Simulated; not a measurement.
# Fe2B: parallel and opposed starts

Aim: find out whether Fe2B carries moments, and which collinear order costs least.

Program: an electronic-structure code. Level of theory: PBEsol; plane-wave spin-polarised DFT, collinear, default PAW files, self-consistent single point. Results are calculated unless marked as measured.

Experimental background.

For Fe2B, tetragonal CuAl2-type (quoted from earlier experiment), “Structural transformation and magnetic properties of (Fe0.7Co0.3)2B alloys doped with 5d elements: A combined first-principles and experimental study” (2021, arxiv:2104.13724) quotes earlier work: moment (total moment per 3d atom) about 1.9 μB [rounded literature value quoted in introduction; per 3d atom, temperature not stated].

This is a report of a sequence of runs, with most program output left out.

The database entry behind the starting cell differs from later determinations by our own check (0.1 to 0.3 % short, probably kX units), so it need not match the best structure at ambient conditions.

In doubt: warnings of the run leave room for a lower electronic state (step 4), so energies may not be the lowest and differences between runs may mislead.

## 1. The starting structure

The structure is tetragonal, space group I4/mcm (No. 140). The conventional cell has a = 5.099 Å, b = 5.099 Å, c = 4.240 Å, α = 90.00°, β = 90.00°, γ = 90.00°. Nearest to Fe lie 4 B at 2.18 Å and 3 Fe at 2.41 to 2.43 Å. Nearest to B lie 2 B at 2.12 Å and 8 Fe at 2.18 Å. Farther neighbours are not listed.

Coordinates:

```cif
data_structure
_symmetry_space_group_name_H-M 'P 1'
_symmetry_Int_Tables_number 1
_cell_length_a 4.1826
_cell_length_b 4.1826
_cell_length_c 4.1826
_cell_angle_alpha 104.887
_cell_angle_beta 104.887
_cell_angle_gamma 119.090
_cell_volume 55.12
loop_
_atom_site_label
_atom_site_type_symbol
_atom_site_fract_x
_atom_site_fract_y
_atom_site_fract_z
_atom_site_occupancy
Fe1 Fe 0.16700 0.66700 0.83400 1
Fe2 Fe 0.33300 0.16700 0.50000 1
Fe3 Fe 0.83300 0.33300 0.16600 1
Fe4 Fe 0.66700 0.83300 0.50000 1
B5 B 0.75000 0.75000 0.00000 1
B6 B 0.25000 0.25000 0.00000 1
```

## 2. Start 1: ferro ++++

The first start has every moment pointing the same way.

Input file input.yaml:

```yaml
crystal:
  lattice:
    - [-2.5495, 2.5495, 2.12]
    - [2.5495, -2.5495, 2.12]
    - [2.5495, 2.5495, -2.12]
  atoms:
    - { symbol: Fe, position: [0.167, 0.667, 0.834], spin: 2.8 }
    - { symbol: Fe, position: [0.333, 0.167, 0.5], spin: 2.8 }
    - { symbol: Fe, position: [0.833, 0.333, 0.166], spin: 2.8 }
    - { symbol: Fe, position: [0.667, 0.833, 0.5], spin: 2.8 }
    - { symbol: B, position: [0.75, 0.75, 0.0] }
    - { symbol: B, position: [0.25, 0.25, 0.0] }
magnetization:
  spin_polarized: true
kpoints:
  mp_grid: { grid: [12, 12, 12] }
hamiltonian:
  xc: pbesol
scf:
  occupations: { method: fermi_dirac, width: 0.1 }
  lower_state_search: "off"
checkpoint:
  write: ground.run
  compress: false
  write_wavefunctions: false
  write_every: 100000
output:
  write_density: true
  write_potential: true
  elf: true
  volumetric_format: npy
```

On the command line:

```console
dft run input.yaml --threads 4 --pin off --max-ram 15360MiB --backend cpu --events-out ev --progress --plain --runs-dir out
```

Wall time 18 s (4 threads of Arm Neoverse V2, shared host); peak memory 0.81 GiB; 69 s of CPU time.

Site moment by atom:

```csv
atom,site moment (μB)
Fe1,1.87
Fe2,1.87
Fe3,1.87
Fe4,1.87
B5,-0.11
B6,-0.11
```

The run ends ferromagnetic, with moments up to 1.87 μB.

Spin density in the ab plane of the conventional cell at fractional z = 0.000, with atoms of Fe within 0.2 Å of it.

Ten even steps from '_' (0.0 e/Å³) to '@' (4.1 e/Å³), each cell a mean:
```
________....________________
______::##**..______________
______::##++..________....__
________....________..**++..
____________________::##**..
______________________....__
____________________________
__::==::____________________
__==@@++____________________
__..==::________..--::______
________________==@@++______
________________::++::______
____________________________
```
Columns run along a (5.1 Å), rows up along b (5.1 Å), edges of the conventional cell, whose origin can differ from the input's. Atoms in or near the plane, at fractional coordinates: Fe at (0.67, 0.17), Fe at (0.17, 0.33), Fe at (0.33, 0.83), Fe at (0.83, 0.67).

Valence density in the ab plane of the conventional cell at fractional z = 0.000, with atoms of Fe within 0.2 Å of it. It is the smooth field of the valence electrons, not physical close to the nuclei.

Ten steps, logarithmic in the rise over the least value, from '_' (0 e/Å³) to '@' (29 e/Å³), each cell a mean:
```
____..==****--______________
____::**@@@@++..______....__
____::**@@%%++..____--++++::
..____--++++::____::**@@%%++
..______....______::**@@@@**
__________________..==****--
..::----..____..______......
::**%%##--..________________
--%%@@%%==..____::--::______
::**%%**--____::**##**--____
__::--::______--%%@@%%==..__
______________--##%%##--..__
..______....__..--==--..____
```
Columns run along a (5.1 Å), rows up along b (5.1 Å), edges of the conventional cell, whose origin can differ from the input's. Atoms in or near the plane, at fractional coordinates: Fe at (0.67, 0.17), Fe at (0.17, 0.33), Fe at (0.33, 0.83), Fe at (0.83, 0.67).

ELF in the ab plane of the conventional cell at fractional z = 0.000, with atoms of Fe within 0.2 Å of it. It is the smooth field of the valence electrons, not physical close to the nuclei.

Ten even steps from '_' (0.18) to '@' (0.82), each cell a mean:
```
++--....==--......____..--++
--::__==%%%%--__....______::
__..__==%%%%--__..__..::::__
__..__..----..__..__==%%##--
__....______..--::__==@@%%--
....____..--==++--__..====..
......____--++++==::______..
..==##++....====--..........
..##@@##::__::..________..__
__==**==..______==**==______
..__..____..__..**@@##::__::
==::..__........++##++....==
++==::______..........__--++
```
Columns run along a (5.1 Å), rows up along b (5.1 Å), edges of the conventional cell, whose origin can differ from the input's. Atoms in or near the plane, at fractional coordinates: Fe at (0.67, 0.17), Fe at (0.17, 0.33), Fe at (0.33, 0.83), Fe at (0.83, 0.67).

## 3. Run 2 (antiferro +−+−)

Opposed moments come next; the k mesh has the same density, so that energies compare.

input.yaml, the sections that differ from step 2:

```yaml
crystal:
  lattice:
    - [-2.5495, 2.5495, 2.12]
    - [2.5495, -2.5495, 2.12]
    - [2.5495, 2.5495, -2.12]
  atoms:
    - { symbol: Fe, position: [0.167, 0.667, 0.834], spin: 2.8 }
    - { symbol: Fe, position: [0.333, 0.167, 0.5], spin: -2.8 }
    - { symbol: Fe, position: [0.833, 0.333, 0.166], spin: 2.8 }
    - { symbol: Fe, position: [0.667, 0.833, 0.5], spin: -2.8 }
    - { symbol: B, position: [0.75, 0.75, 0.0] }
    - { symbol: B, position: [0.25, 0.25, 0.0] }
# magnetization, kpoints, hamiltonian, scf, checkpoint: as in step 2
# output: removed
```

It took 35 s on 4 threads; peak memory 1.2 GiB; 2.3 min of CPU time.

Site moment by atom:

```
atom  site moment (μB)
 Fe1              1.42
 Fe2             -1.42
 Fe3              1.42
 Fe4             -1.42
  B5              0.00
  B6              0.00
```

The run ends antiferromagnetic, with moments up to 1.42 μB, 97.4 meV an atom above the first run in free energy.

## 4. Run 3 (antiferro ++−−)

The density is converged from the given moments; the state reached depends on that start.

input.yaml, the sections that differ from step 3:

```yaml
crystal:
  lattice:
    - [-2.5495, 2.5495, 2.12]
    - [2.5495, -2.5495, 2.12]
    - [2.5495, 2.5495, -2.12]
  atoms:
    - { symbol: Fe, position: [0.167, 0.667, 0.834], spin: 2.8 }
    - { symbol: Fe, position: [0.333, 0.167, 0.5], spin: 2.8 }
    - { symbol: Fe, position: [0.833, 0.333, 0.166], spin: -2.8 }
    - { symbol: Fe, position: [0.667, 0.833, 0.5], spin: -2.8 }
    - { symbol: B, position: [0.75, 0.75, 0.0] }
    - { symbol: B, position: [0.25, 0.25, 0.0] }
# magnetization, kpoints, hamiltonian, scf, checkpoint: as in step 3
```

Run time: 81 s. Hardware: 4 threads; peak memory 1.2 GiB.

Site moment by atom:

```
atom  site moment (μB)
 Fe1             0.642
 Fe2             0.642
 Fe3            -0.642
 Fe4            -0.642
  B5             0.000
  B6             0.000
```

The run ends antiferromagnetic, with moments up to 0.642 μB, 120 meV an atom above the first run in free energy.

## 5. Run 4 (antiferro q=(0,0,1/2) +−+−−+−+)

Wavevectors q are in fractions of the reciprocal vectors of the first cell as typed.

This order needs a doubled cell of 12 atoms.

input.yaml, the sections that differ from step 4:

```yaml
crystal:
  lattice:
    - [-2.5495, 2.5495, 2.12]
    - [2.5495, -2.5495, 2.12]
    - [5.099, 5.099, -4.24]
  atoms:
    - { symbol: Fe, position: [0.167, 0.667, 0.417], spin: 2.8 }
    - { symbol: Fe, position: [0.167, 0.667, 0.917], spin: -2.8 }
    - { symbol: Fe, position: [0.333, 0.167, 0.25], spin: 2.8 }
    - { symbol: Fe, position: [0.333, 0.167, 0.75], spin: -2.8 }
    - { symbol: Fe, position: [0.833, 0.333, 0.083], spin: -2.8 }
    - { symbol: Fe, position: [0.833, 0.333, 0.583], spin: 2.8 }
    - { symbol: Fe, position: [0.667, 0.833, 0.25], spin: -2.8 }
    - { symbol: Fe, position: [0.667, 0.833, 0.75], spin: 2.8 }
    - { symbol: B, position: [0.75, 0.75, 0.0] }
    - { symbol: B, position: [0.75, 0.75, 0.5] }
    - { symbol: B, position: [0.25, 0.25, 0.0] }
    - { symbol: B, position: [0.25, 0.25, 0.5] }
kpoints:
  mp_grid: { grid: [12, 12, 6] }
# magnetization, hamiltonian, scf, checkpoint: as in step 4
```

Run time: 85 s. Hardware: 4 threads; peak memory 2.7 GiB.

The run ends antiferromagnetic, with moments up to 1.54 μB; some typed moments fell under 0.15 μB, 101 meV an atom above the first run in free energy.

## 6. Run 5 (antiferro q=(0,1/2,0) +−+−+−−+)

The cell is doubled to 12 atoms to hold this order.

This run holds the same structure in another cell (b 4.183 → 8.365 Å, c 8.365 → 4.183 Å).

input.yaml, the sections that differ from step 5:

```yaml
crystal:
  lattice:
    - [-2.5495, 2.5495, 2.12]
    - [5.099, -5.099, 4.24]
    - [2.5495, 2.5495, -2.12]
  atoms:
    - { symbol: Fe, position: [0.167, 0.3335, 0.834], spin: 2.8 }
    - { symbol: Fe, position: [0.167, 0.8335, 0.834], spin: -2.8 }
    - { symbol: Fe, position: [0.333, 0.0835, 0.5], spin: 2.8 }
    - { symbol: Fe, position: [0.333, 0.5835, 0.5], spin: -2.8 }
    - { symbol: Fe, position: [0.833, 0.1665, 0.166], spin: 2.8 }
    - { symbol: Fe, position: [0.833, 0.6665, 0.166], spin: -2.8 }
    - { symbol: Fe, position: [0.667, 0.4165, 0.5], spin: -2.8 }
    - { symbol: Fe, position: [0.667, 0.9165, 0.5], spin: 2.8 }
    - { symbol: B, position: [0.75, 0.375, 0.0] }
    - { symbol: B, position: [0.75, 0.875, 0.0] }
    - { symbol: B, position: [0.25, 0.125, 0.0] }
    - { symbol: B, position: [0.25, 0.625, 0.0] }
kpoints:
  mp_grid: { grid: [12, 6, 12] }
# magnetization, hamiltonian, scf, checkpoint: as in step 5
```

It took 2.4 min on 4 threads; peak memory 2.7 GiB; 9.4 min of CPU time.

The run ends antiferromagnetic, with moments up to 1.74 μB, 80.1 meV an atom above the first run in free energy.

## 7. Run 6 (antiferro q=(1/2,1/2,1/2) +−+−+−−+)

This order needs a doubled cell of 12 atoms.

This run holds the same structure in another cell (a 4.183 → 8.365 Å, b 8.365 → 4.240 Å, c 4.183 → 5.099 Å, α 104.9 → 90.0°, β 104.9 → 52.4°, γ 119.1 → 59.5°).

input.yaml, the sections that differ from step 6:

```yaml
crystal:
  lattice:
    - [-5.099, 5.099, 4.24]
    - [0.0, 0.0, 4.24]
    - [0.0, 5.099, 0.0]
  atoms:
    - { symbol: Fe, position: [0.333, 0.667, 0.834], spin: 2.8 }
    - { symbol: Fe, position: [0.833, 0.667, 0.834], spin: -2.8 }
    - { symbol: Fe, position: [0.833, 0.167, 0.5], spin: 2.8 }
    - { symbol: Fe, position: [0.333, 0.167, 0.5], spin: -2.8 }
    - { symbol: Fe, position: [0.167, 0.333, 0.166], spin: 2.8 }
    - { symbol: Fe, position: [0.667, 0.333, 0.166], spin: -2.8 }
    - { symbol: Fe, position: [0.667, 0.833, 0.5], spin: -2.8 }
    - { symbol: Fe, position: [0.167, 0.833, 0.5], spin: 2.8 }
    - { symbol: B, position: [0.0, 0.75, 0.0] }
    - { symbol: B, position: [0.5, 0.75, 0.0] }
    - { symbol: B, position: [0.0, 0.25, 0.0] }
    - { symbol: B, position: [0.5, 0.25, 0.0] }
kpoints:
  mp_grid: { grid: [6, 12, 12] }
# magnetization, hamiltonian, scf, checkpoint: as in step 6
```

Run time: 1.9 min. Hardware: 4 threads; peak memory 1.9 GiB.

The run ends antiferromagnetic, with moments up to 1.59 μB, 90.8 meV an atom above the first run in free energy.

## 8. Energies of the orders

Lowest of the starts tried; no proof of the ground state; «order kept» is no where a typed moment turned over or fell under 0.15 μB. Ranking, by row:

```csv
typed order,final state,order kept,energy over the lowest (meV an atom),energy (meV a magnetic atom),largest moment (μB),net moment (μB a cell),atoms
ferro ++++,ferromagnetic,yes,0,0,1.87,7.322,6
"antiferro q=(0,1/2,0) +-+-+--+",antiferromagnetic,yes,80.11,120.2,1.738,0,12
"antiferro q=(1/2,1/2,1/2) +-+-+--+",antiferromagnetic,yes,90.81,136.2,1.591,0,12
antiferro +-+-,antiferromagnetic,yes,97.39,146.1,1.423,0,6
"antiferro q=(0,0,1/2) +-+--+-+",antiferromagnetic,no,101.1,151.6,1.542,0,12
antiferro ++--,antiferromagnetic,yes,120.3,180.4,0.642,0,6
```

## 9. Outcome

* lowest state found: ferromagnetic (typed ferro ++++)
* largest site moment in that state: 1.87 μB
* net moment a cell in that state: 7.32 μB
* next state: antiferromagnetic, 120 meV a magnetic atom higher

**Reading.** Of the runs that finished, the ferromagnetic state from the start «ferro ++++» lies lowest, with moments up to 1.87 μB, 120 meV a magnetic atom below the next, an antiferromagnetic state. 1 of 6 starts lost or turned typed moments, so their energies belong to the state reached, not the one typed.

**Limits.** Only free energies at a smearing of 0.1 eV are compared; with states at the Fermi level the differences shift at zero width. Only 6 distinct end states were reached, which is no proof of the ground state: further patterns and wavevectors are not in the ranking. Computed site moments are spin alone, inside a sphere; measured ones hold the orbital part as well. The cell is a database entry; whether it is the phase that this substance takes at low temperature was not checked, so the results belong to this structure alone. The program's own search for lower states was off in the run that this rests on.

Calculation against experiment:

| quantity | measured | PBEsol |
| --- | --- | --- |
| moment (Fe) (μB) | 1.9 | 1.87 (-1.6 %) |

Measured values from arxiv:2104.13724 (2021).

How well it matches: The moment is off by -1.6 %. No cell relaxation is part of this session.

[Logs and program files are shortened in this print: banners, set-up blocks, solver, clock and traceback lines can be left out without a mark of their own.]

[Logs are printed without paths, hosts, clocks, repeated set-up lines and the standing remarks that a program may print on its own settings, such as how far it seeks lower states.]

[Hosts, paths, dates, database ids (printed as entryN), source tags and the programs' standing remarks are cut or masked in the printed files.]

[Where a cell is said to come from a database of computed structures, the database is the Materials Project.]
